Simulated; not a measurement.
# Magnetic state of Li2CoCl4 from several starts, part 2 of 3

Aim: find out whether Li2CoCl4 carries moments, and which collinear order costs least.

Plane-wave spin-polarised DFT; first run at PBEsol with U = 3.5 eV on Co d; each input names its own settings.

So far. Step 2 (Order 1, typed as ferro +): The run ends ferromagnetic, with moments up to 2.54 μB. Step 3 (Order 2, typed as antiferro q=(0,1/2,1/2) +−): The run ends antiferromagnetic, with moments up to 2.54 μB, 0.0732 meV an atom above the first run in free energy.

## 4. Order 3, typed as antiferro q=(0,0,1/2) +−

Level of this step: PBEsol with U = 3.5 eV on Co d; plane-wave spin-polarised DFT, collinear, default PAW files, self-consistent single point.

A self-consistent run from these starting moments shows which magnetic state they lead to.

The shells start from the occupation matrices of the lowest run so far, in the hope that the orders share one orbital state.

This order needs a doubled cell of 14 atoms.

This run holds the same structure in another cell (b 12.208 → 6.104 Å, c 7.081 → 7.179 Å, α 30.5 → 90.0°, β 104.8 → 90.0°).

Contents of input.yaml:

```yaml
crystal:
  lattice:
    - [3.61922174, -4.91556789, 0.0]
    - [3.61922174, 4.91556789, 0.0]
    - [0.0, 0.0, 7.17896016]
  atoms:
    - { symbol: Li, position: [0.5, 0.0, 0.25] }
    - { symbol: Li, position: [0.5, 0.0, 0.75] }
    - { symbol: Li, position: [0.0, 0.5, 0.25] }
    - { symbol: Li, position: [0.0, 0.5, 0.75] }
    - { symbol: Co, position: [0.0, 0.0, 0.0], spin: 3.0 }
    - { symbol: Co, position: [0.0, 0.0, 0.5], spin: -3.0 }
    - { symbol: Cl, position: [0.77130017, 0.77130017, 0.25] }
    - { symbol: Cl, position: [0.77130017, 0.77130017, 0.75] }
    - { symbol: Cl, position: [0.7664696, 0.2335304, 0.0] }
    - { symbol: Cl, position: [0.7664696, 0.2335304, 0.5] }
    - { symbol: Cl, position: [0.22869983, 0.22869983, 0.25] }
    - { symbol: Cl, position: [0.22869983, 0.22869983, 0.75] }
    - { symbol: Cl, position: [0.2335304, 0.7664696, 0.0] }
    - { symbol: Cl, position: [0.2335304, 0.7664696, 0.5] }
magnetization:
  spin_polarized: true
kpoints:
  mp_grid: { grid: [6, 6, 4] }
hamiltonian:
  xc: pbesol
  hubbard:
    occupation_matrices:
      a2_more:
        matrix:
          - [0.9964, 0.0, 0.0, -0.0009, -0.0006]
          - [0.0, 0.9967, -0.0001, 0.0, 0.0]
          - [0.0, -0.0001, 0.9959, 0.0, 0.0]
          - [-0.0009, 0.0, 0.0, 0.995, 0.0003]
          - [-0.0006, 0.0, 0.0, 0.0003, 0.9976]
      a2_less:
        matrix:
          - [0.501, 0.0, 0.0, -0.2965, 0.2864]
          - [0.0, 0.1831, 0.146, 0.0, 0.0]
          - [0.0, 0.146, 0.9639, 0.0, 0.0]
          - [-0.2965, 0.0, 0.0, 0.4978, -0.2535]
          - [0.2864, 0.0, 0.0, -0.2535, 0.2386]
    sites:
      - { site: 4, l: d, u_eff: 3.5, starting_ns: [{ spin: up, occupation_matrix: a2_more }, { spin: down, occupation_matrix: a2_less }] }
      - { site: 5, l: d, u_eff: 3.5, starting_ns: [{ spin: up, occupation_matrix: a2_less }, { spin: down, occupation_matrix: a2_more }] }
scf:
  occupations: { method: fermi_dirac, width: 0.1 }
  lower_state_search: "off"
checkpoint:
  write: ground.run
  compress: false
  write_wavefunctions: false
  write_every: 100000
```

Started as:

```console
dft run input.yaml --threads 8 --pin off --max-ram 15360MiB --backend cpu --events-out ev --progress --plain --runs-dir out
```

Numbers of over 12 decimals in the logs are rounded to 6 here.

The program printed:

```text
Warning: crystal.symmetry: narrowed to the stabiliser of the occupation matrices — unitary ops 8 → 4, anti-unitary 8 → 4; lowered by the specified shells (site 4, l: d), (site 5, l: d); largest admitted image defect 1.3e-15, smallest excluded 5.7e-1 — at a splitting's scale: the group the occupation matrices' own texture admits
[...]
Crystal: 14 atoms, lattice volume = 255.435 Å³
[...]
Free energy (F): -19500.476986 eV
[...]
Internal energy: -19500.476973 eV  (E = F + TS)
E sigma→0 (E₀):  -19500.476980 eV
Entropy (-TS):   -0.000013 eV (-0.001 meV/atom)
Fermi energy:    4.867556 eV
[...]
--- Specified on-site occupations, and those of the state reported ---
  electrons in the specified blocks: 14.7320 specified, 14.7332 found
[...]
Occupation matrices written to <dir>
[key lines of the parts left out:]
SCF converged after 21 iterations
Magnetization: 0.0000 μB (51.0000 up, 51.0000 down)
```

Run time: 20 s. Hardware: 8 threads of Arm Neoverse V2, shared host; peak memory 2.2 GiB.

Site moment by atom:

| atom | site moment (μB) |
| --- | --- |
| Li1 | 0.00 |
| Li2 | 0.00 |
| Li3 | 0.00 |
| Li4 | 0.00 |
| Co5 | 2.54 |
| Co6 | -2.54 |
| Cl7 | 0.00 |
| Cl8 | 0.00 |
| Cl9 | 0.04 |
| Cl10 | -0.04 |
| Cl11 | 0.00 |
| Cl12 | 0.00 |
| Cl13 | 0.04 |
| Cl14 | -0.04 |

The run ends antiferromagnetic, with moments up to 2.54 μB, 0.122 meV an atom below the first run in free energy.

## 5. Run 4 (antiferro q=(0,1/2,0) +−)

A self-consistent run from these starting moments shows which magnetic state they lead to.

To compare like with like, the orbital state of the lowest run so far is carried over.

This order needs a doubled cell of 14 atoms.

This run holds the same structure in another cell (b 6.104 → 12.208 Å, c 7.179 → 3.589 Å).

Contents of input.yaml:

```yaml
crystal:
  lattice:
    - [3.61922174, -4.91556789, 0.0]
    - [7.23844348, 9.83113578, 0.0]
    - [0.0, 0.0, 3.58948008]
  atoms:
    - { symbol: Li, position: [0.5, 0.0, 0.5] }
    - { symbol: Li, position: [0.5, 0.5, 0.5] }
    - { symbol: Li, position: [0.0, 0.25, 0.5] }
    - { symbol: Li, position: [0.0, 0.75, 0.5] }
    - { symbol: Co, position: [0.0, 0.0, 0.0], spin: 3.0 }
    - { symbol: Co, position: [0.0, 0.5, 0.0], spin: -3.0 }
    - { symbol: Cl, position: [0.77130017, 0.385650085, 0.5] }
    - { symbol: Cl, position: [0.77130017, 0.885650085, 0.5] }
    - { symbol: Cl, position: [0.7664696, 0.1167652, 0.0] }
    - { symbol: Cl, position: [0.7664696, 0.6167652, 0.0] }
    - { symbol: Cl, position: [0.22869983, 0.114349915, 0.5] }
    - { symbol: Cl, position: [0.22869983, 0.614349915, 0.5] }
    - { symbol: Cl, position: [0.2335304, 0.3832348, 0.0] }
    - { symbol: Cl, position: [0.2335304, 0.8832348, 0.0] }
magnetization:
  spin_polarized: true
kpoints:
  mp_grid: { grid: [6, 3, 8] }
hamiltonian:
  xc: pbesol
  hubbard:
    occupation_matrices:
      a2_more:
        matrix:
          - [0.9961, 0.0, 0.0, -0.001, -0.0007]
          - [0.0, 0.9966, -0.0001, 0.0, 0.0]
          - [0.0, -0.0001, 0.9959, 0.0, 0.0]
          - [-0.001, 0.0, 0.0, 0.9945, 0.0005]
          - [-0.0007, 0.0, 0.0, 0.0005, 0.9975]
      a2_less:
        matrix:
          - [0.491, 0.0, 0.0, -0.2849, 0.2977]
          - [0.0, 0.1848, 0.1536, 0.0, 0.0]
          - [0.0, 0.1536, 0.961, 0.0, 0.0]
          - [-0.2849, 0.0, 0.0, 0.4857, -0.2652]
          - [0.2977, 0.0, 0.0, -0.2652, 0.2633]
    sites:
      - { site: 4, l: d, u_eff: 3.5, starting_ns: [{ spin: up, occupation_matrix: a2_more }, { spin: down, occupation_matrix: a2_less }] }
      - { site: 5, l: d, u_eff: 3.5, starting_ns: [{ spin: up, occupation_matrix: a2_less }, { spin: down, occupation_matrix: a2_more }] }
scf:
  occupations: { method: fermi_dirac, width: 0.1 }
  lower_state_search: "off"
checkpoint:
  write: ground.run
  compress: false
  write_wavefunctions: false
  write_every: 100000
```

The program printed:

```text
[...]
Crystal: 14 atoms, lattice volume = 255.435 Å³
Basis set: ecut = 420 eV, 4923 PW (Γ)
Bands: 68, of which v1, the nominal top of the filled ones, is band 51 counted from 1 (50 counted from 0)
Symmetry: 4 space group operations
[...]
k-points: 50 of 144
[...]
Starting moments: Σ|m| = 6 μB on 2 of 14 sites
[...]
Free energy (F): -19500.479373 eV
[...]
Internal energy: -19500.479360 eV  (E = F + TS)
E sigma→0 (E₀):  -19500.479367 eV
Entropy (-TS):   -0.000013 eV (-0.001 meV/atom)
Fermi energy:    4.862107 eV
[...]
--- Specified on-site occupations, and those of the state reported ---
  electrons in the specified blocks: 14.7328 specified, 14.7341 found
[...]
Occupation matrices written to <dir>
[key lines of the parts left out:]
SCF converged after 20 iterations
Magnetization: 0.0000 μB (51.0000 up, 51.0000 down)
```

Elapsed: 17 s, on 8 threads; peak memory 2.1 GiB.

The run ends antiferromagnetic, with moments up to 2.54 μB, 0.292 meV an atom below the first run in free energy.

## 6. Order 5, typed as antiferro q=(1/2,1/2,0) +−

To compare like with like, the orbital state of the lowest run so far is carried over.

The cell is doubled to 14 atoms to hold this order.

This run holds the same structure in another cell (a 6.104 → 12.208 Å, b 12.208 → 7.238 Å, γ 107.3 → 53.6°).

Contents of input.yaml:

```yaml
crystal:
  lattice:
    - [7.23844348, -9.83113578, 0.0]
    - [7.23844348, 0.0, 0.0]
    - [0.0, 0.0, 3.58948008]
  atoms:
    - { symbol: Li, position: [0.25, 0.0, 0.5] }
    - { symbol: Li, position: [0.75, 0.0, 0.5] }
    - { symbol: Li, position: [0.75, 0.5, 0.5] }
    - { symbol: Li, position: [0.25, 0.5, 0.5] }
    - { symbol: Co, position: [0.0, 0.0, 0.0], spin: 3.0 }
    - { symbol: Co, position: [0.5, 0.0, 0.0], spin: -3.0 }
    - { symbol: Cl, position: [0.0, 0.77130017, 0.5] }
    - { symbol: Cl, position: [0.5, 0.77130017, 0.5] }
    - { symbol: Cl, position: [0.2664696, 0.2335304, 0.0] }
    - { symbol: Cl, position: [0.7664696, 0.2335304, 0.0] }
    - { symbol: Cl, position: [0.0, 0.22869983, 0.5] }
    - { symbol: Cl, position: [0.5, 0.22869983, 0.5] }
    - { symbol: Cl, position: [0.7335304, 0.7664696, 0.0] }
    - { symbol: Cl, position: [0.2335304, 0.7664696, 0.0] }
magnetization:
  spin_polarized: true
kpoints:
  mp_grid: { grid: [3, 6, 8] }
hamiltonian:
  xc: pbesol
  hubbard:
    occupation_matrices:
      a2_more:
        matrix:
          - [0.9964, 0.0, 0.0, -0.001, -0.0006]
          - [0.0, 0.9966, -0.0001, 0.0, 0.0]
          - [0.0, -0.0001, 0.9959, 0.0, 0.0]
          - [-0.001, 0.0, 0.0, 0.995, 0.0003]
          - [-0.0006, 0.0, 0.0, 0.0003, 0.9976]
      a2_less:
        matrix:
          - [0.5011, 0.0, 0.0, -0.296, 0.2867]
          - [0.0, 0.1834, 0.1461, 0.0, 0.0]
          - [0.0, 0.1461, 0.9638, 0.0, 0.0]
          - [-0.296, 0.0, 0.0, 0.498, -0.2535]
          - [0.2867, 0.0, 0.0, -0.2535, 0.239]
    sites:
      - { site: 4, l: d, u_eff: 3.5, starting_ns: [{ spin: up, occupation_matrix: a2_more }, { spin: down, occupation_matrix: a2_less }] }
      - { site: 5, l: d, u_eff: 3.5, starting_ns: [{ spin: up, occupation_matrix: a2_less }, { spin: down, occupation_matrix: a2_more }] }
scf:
  occupations: { method: fermi_dirac, width: 0.1 }
  lower_state_search: "off"
checkpoint:
  write: ground.run
  compress: false
  write_wavefunctions: false
  write_every: 100000
```

The program printed:

```text
[...]
Crystal: 14 atoms, lattice volume = 255.435 Å³
Basis set: ecut = 420 eV, 4967 PW (Γ)
Bands: 68, of which v1, the nominal top of the filled ones, is band 51 counted from 1 (50 counted from 0)
Symmetry: 4 space group operations
k-points: 50 of 144
[...]
Starting moments: Σ|m| = 6 μB on 2 of 14 sites
[...]
Free energy (F): -19500.481793 eV
[...]
Internal energy: -19500.481782 eV  (E = F + TS)
E sigma→0 (E₀):  -19500.481788 eV
Entropy (-TS):   -0.000011 eV (-0.001 meV/atom)
Fermi energy:    4.845486 eV
[...]
--- Specified on-site occupations, and those of the state reported ---
  electrons in the specified blocks: 14.7336 specified, 14.7351 found
[...]
Occupation matrices written to <dir>
[key lines of the parts left out:]
SCF converged after 15 iterations
Magnetization: 0.0000 μB (51.0000 up, 51.0000 down)
```

Wall time 12 s (8 threads); peak memory 2 GiB.

The run ends antiferromagnetic, with moments up to 2.54 μB, 0.465 meV an atom below the first run in free energy.

## 7. Run 6 (antiferro q=(1/2,1/2,1/2) +−)

To compare like with like, the orbital state of the lowest run so far is carried over.

The cell is doubled to 14 atoms to hold this order.

This run holds the same structure in another cell (c 3.589 → 7.081 Å, α 90.0 → 59.3°, β 90.0 → 30.5°).

Contents of input.yaml:

```yaml
crystal:
  lattice:
    - [7.23844348, -9.83113578, 0.0]
    - [7.23844348, 0.0, 0.0]
    - [3.61922174, -4.91556789, 3.58948008]
  atoms:
    - { symbol: Li, position: [0.0, 0.0, 0.5] }
    - { symbol: Li, position: [0.5, 0.0, 0.5] }
    - { symbol: Li, position: [0.5, 0.5, 0.5] }
    - { symbol: Li, position: [0.0, 0.5, 0.5] }
    - { symbol: Co, position: [0.0, 0.0, 0.0], spin: 3.0 }
    - { symbol: Co, position: [0.5, 0.0, 0.0], spin: -3.0 }
    - { symbol: Cl, position: [0.75, 0.77130017, 0.5] }
    - { symbol: Cl, position: [0.25, 0.77130017, 0.5] }
    - { symbol: Cl, position: [0.2664696, 0.2335304, 0.0] }
    - { symbol: Cl, position: [0.7664696, 0.2335304, 0.0] }
    - { symbol: Cl, position: [0.75, 0.22869983, 0.5] }
    - { symbol: Cl, position: [0.25, 0.22869983, 0.5] }
    - { symbol: Cl, position: [0.7335304, 0.7664696, 0.0] }
    - { symbol: Cl, position: [0.2335304, 0.7664696, 0.0] }
magnetization:
  spin_polarized: true
kpoints:
  mp_grid: { grid: [5, 5, 10] }
hamiltonian:
  xc: pbesol
  hubbard:
    occupation_matrices:
      a2_more:
        matrix:
          - [0.9963, 0.0, 0.0, -0.001, -0.0006]
          - [0.0, 0.9966, -0.0001, 0.0, 0.0]
          - [0.0, -0.0001, 0.9959, 0.0, 0.0]
          - [-0.001, 0.0, 0.0, 0.9949, 0.0003]
          - [-0.0006, 0.0, 0.0, 0.0003, 0.9976]
      a2_less:
        matrix:
          - [0.5024, 0.0, 0.0, -0.2965, 0.2856]
          - [0.0, 0.1832, 0.1454, 0.0, 0.0]
          - [0.0, 0.1454, 0.9641, 0.0, 0.0]
          - [-0.2965, 0.0, 0.0, 0.4992, -0.2526]
          - [0.2856, 0.0, 0.0, -0.2526, 0.2372]
    sites:
      - { site: 4, l: d, u_eff: 3.5, starting_ns: [{ spin: up, occupation_matrix: a2_more }, { spin: down, occupation_matrix: a2_less }] }
      - { site: 5, l: d, u_eff: 3.5, starting_ns: [{ spin: up, occupation_matrix: a2_less }, { spin: down, occupation_matrix: a2_more }] }
scf:
  occupations: { method: fermi_dirac, width: 0.1 }
  lower_state_search: "off"
checkpoint:
  write: ground.run
  compress: false
  write_wavefunctions: false
  write_every: 100000
```

The program printed:

```text
[...]
Crystal: 14 atoms, lattice volume = 255.435 Å³
Basis set: ecut = 420 eV, 4947 PW (Γ)
Bands: 68, of which v1, the nominal top of the filled ones, is band 51 counted from 1 (50 counted from 0)
Symmetry: 4 space group operations
k-points: 78 of 250
[...]
Starting moments: Σ|m| = 6 μB on 2 of 14 sites
[...]
Free energy (F): -19500.470738 eV
[...]
Internal energy: -19500.470720 eV  (E = F + TS)
E sigma→0 (E₀):  -19500.470729 eV
Entropy (-TS):   -0.000018 eV (-0.001 meV/atom)
Fermi energy:    4.903594 eV
[...]
--- Specified on-site occupations, and those of the state reported ---
  electrons in the specified blocks: 14.7348 specified, 14.7305 found
[...]
Occupation matrices written to <dir>
[key lines of the parts left out:]
SCF converged after 22 iterations
Magnetization: 0.0000 μB (51.0000 up, 51.0000 down)
```

It took 27 s on 8 threads; peak memory 2.7 GiB; 3.5 min of CPU time.

The run ends antiferromagnetic, with moments up to 2.54 μB, 0.325 meV an atom above the first run in free energy.

## 8. Run 7 (antiferro q=(0,1/2,0) +−)

The same order again, its shells started from the orbital state of the lowest run.

input.yaml, the sections that differ from step 7:

```yaml
crystal:
  lattice:
    - [3.61922174, -4.91556789, 0.0]
    - [7.23844348, 9.83113578, 0.0]
    - [0.0, 0.0, 3.58948008]
  atoms:
    - { symbol: Li, position: [0.5, 0.0, 0.5] }
    - { symbol: Li, position: [0.5, 0.5, 0.5] }
    - { symbol: Li, position: [0.0, 0.25, 0.5] }
    - { symbol: Li, position: [0.0, 0.75, 0.5] }
    - { symbol: Co, position: [0.0, 0.0, 0.0], spin: 3.0 }
    - { symbol: Co, position: [0.0, 0.5, 0.0], spin: -3.0 }
    - { symbol: Cl, position: [0.77130017, 0.385650085, 0.5] }
    - { symbol: Cl, position: [0.77130017, 0.885650085, 0.5] }
    - { symbol: Cl, position: [0.7664696, 0.1167652, 0.0] }
    - { symbol: Cl, position: [0.7664696, 0.6167652, 0.0] }
    - { symbol: Cl, position: [0.22869983, 0.114349915, 0.5] }
    - { symbol: Cl, position: [0.22869983, 0.614349915, 0.5] }
    - { symbol: Cl, position: [0.2335304, 0.3832348, 0.0] }
    - { symbol: Cl, position: [0.2335304, 0.8832348, 0.0] }
kpoints:
  mp_grid: { grid: [6, 3, 8] }
# magnetization, hamiltonian, scf, checkpoint: as in step 7
```

The program printed:

```text
[...]
Crystal: 14 atoms, lattice volume = 255.435 Å³
Basis set: ecut = 420 eV, 4923 PW (Γ)
Bands: 68, of which v1, the nominal top of the filled ones, is band 51 counted from 1 (50 counted from 0)
Symmetry: 4 space group operations
[...]
k-points: 50 of 144
[...]
Starting moments: Σ|m| = 6 μB on 2 of 14 sites
[...]
Free energy (F): -19500.479371 eV
[...]
Internal energy: -19500.479358 eV  (E = F + TS)
E sigma→0 (E₀):  -19500.479365 eV
Entropy (-TS):   -0.000013 eV (-0.001 meV/atom)
Fermi energy:    4.862042 eV
[...]
--- Specified on-site occupations, and those of the state reported ---
  electrons in the specified blocks: 14.7348 specified, 14.7341 found
[...]
Occupation matrices written to <dir>
[key lines of the parts left out:]
SCF converged after 18 iterations
Magnetization: 0.0000 μB (51.0000 up, 51.0000 down)
```

Elapsed: 14 s, on 8 threads; peak memory 2 GiB; 1.8 min of CPU time.

The run ends antiferromagnetic, with moments up to 2.54 μB, 0.292 meV an atom below the first run in free energy.

It ends on the same state as the earlier run of this order.

## 9. Order 8, typed as antiferro q=(0,0,1/2) +−

An open shell under U can end in several orbital states, so this order is run again from the occupation matrices of the lowest run so far.

input.yaml, the sections that differ from step 8:

```yaml
crystal:
  lattice:
    - [3.61922174, -4.91556789, 0.0]
    - [3.61922174, 4.91556789, 0.0]
    - [0.0, 0.0, 7.17896016]
  atoms:
    - { symbol: Li, position: [0.5, 0.0, 0.25] }
    - { symbol: Li, position: [0.5, 0.0, 0.75] }
    - { symbol: Li, position: [0.0, 0.5, 0.25] }
    - { symbol: Li, position: [0.0, 0.5, 0.75] }
    - { symbol: Co, position: [0.0, 0.0, 0.0], spin: 3.0 }
    - { symbol: Co, position: [0.0, 0.0, 0.5], spin: -3.0 }
    - { symbol: Cl, position: [0.77130017, 0.77130017, 0.25] }
    - { symbol: Cl, position: [0.77130017, 0.77130017, 0.75] }
    - { symbol: Cl, position: [0.7664696, 0.2335304, 0.0] }
    - { symbol: Cl, position: [0.7664696, 0.2335304, 0.5] }
    - { symbol: Cl, position: [0.22869983, 0.22869983, 0.25] }
    - { symbol: Cl, position: [0.22869983, 0.22869983, 0.75] }
    - { symbol: Cl, position: [0.2335304, 0.7664696, 0.0] }
    - { symbol: Cl, position: [0.2335304, 0.7664696, 0.5] }
kpoints:
  mp_grid: { grid: [6, 6, 4] }
# magnetization, hamiltonian, scf, checkpoint: as in step 8
```

The program printed:

```text
[...]
Crystal: 14 atoms, lattice volume = 255.435 Å³
Basis set: ecut = 420 eV, 4939 PW (Γ)
Bands: 68, of which v1, the nominal top of the filled ones, is band 51 counted from 1 (50 counted from 0)
Symmetry: 4 space group operations
k-points: 60 of 144
[...]
Starting moments: Σ|m| = 6 μB on 2 of 14 sites
[...]
Free energy (F): -19500.476986 eV
[...]
Internal energy: -19500.476973 eV  (E = F + TS)
E sigma→0 (E₀):  -19500.476980 eV
Entropy (-TS):   -0.000013 eV (-0.001 meV/atom)
Fermi energy:    4.867478 eV
[...]
--- Specified on-site occupations, and those of the state reported ---
  electrons in the specified blocks: 14.7348 specified, 14.7332 found
[...]
Occupation matrices written to <dir>
[key lines of the parts left out:]
SCF converged after 21 iterations
Magnetization: 0.0000 μB (51.0000 up, 51.0000 down)
```

Elapsed: 20 s, on 8 threads; peak memory 2.2 GiB; 2.6 min of CPU time.

The run ends antiferromagnetic, with moments up to 2.54 μB, 0.122 meV an atom below the first run in free energy.

It ends on the same state as the earlier run of this order.

(Continued in part 3 of 3.)

[Logs and program files are shortened in this print: banners, set-up blocks, solver, clock and traceback lines can be left out without a mark of their own.]

[Logs are printed without paths, hosts, clocks, repeated set-up lines and the standing remarks that a program may print on its own settings, such as how far it seeks lower states.]

[Hosts, paths, dates, database ids (printed as entryN), source tags and the programs' standing remarks are cut or masked in the printed files.]

[Where a cell is said to come from a database of computed structures, the database is the Materials Project.]
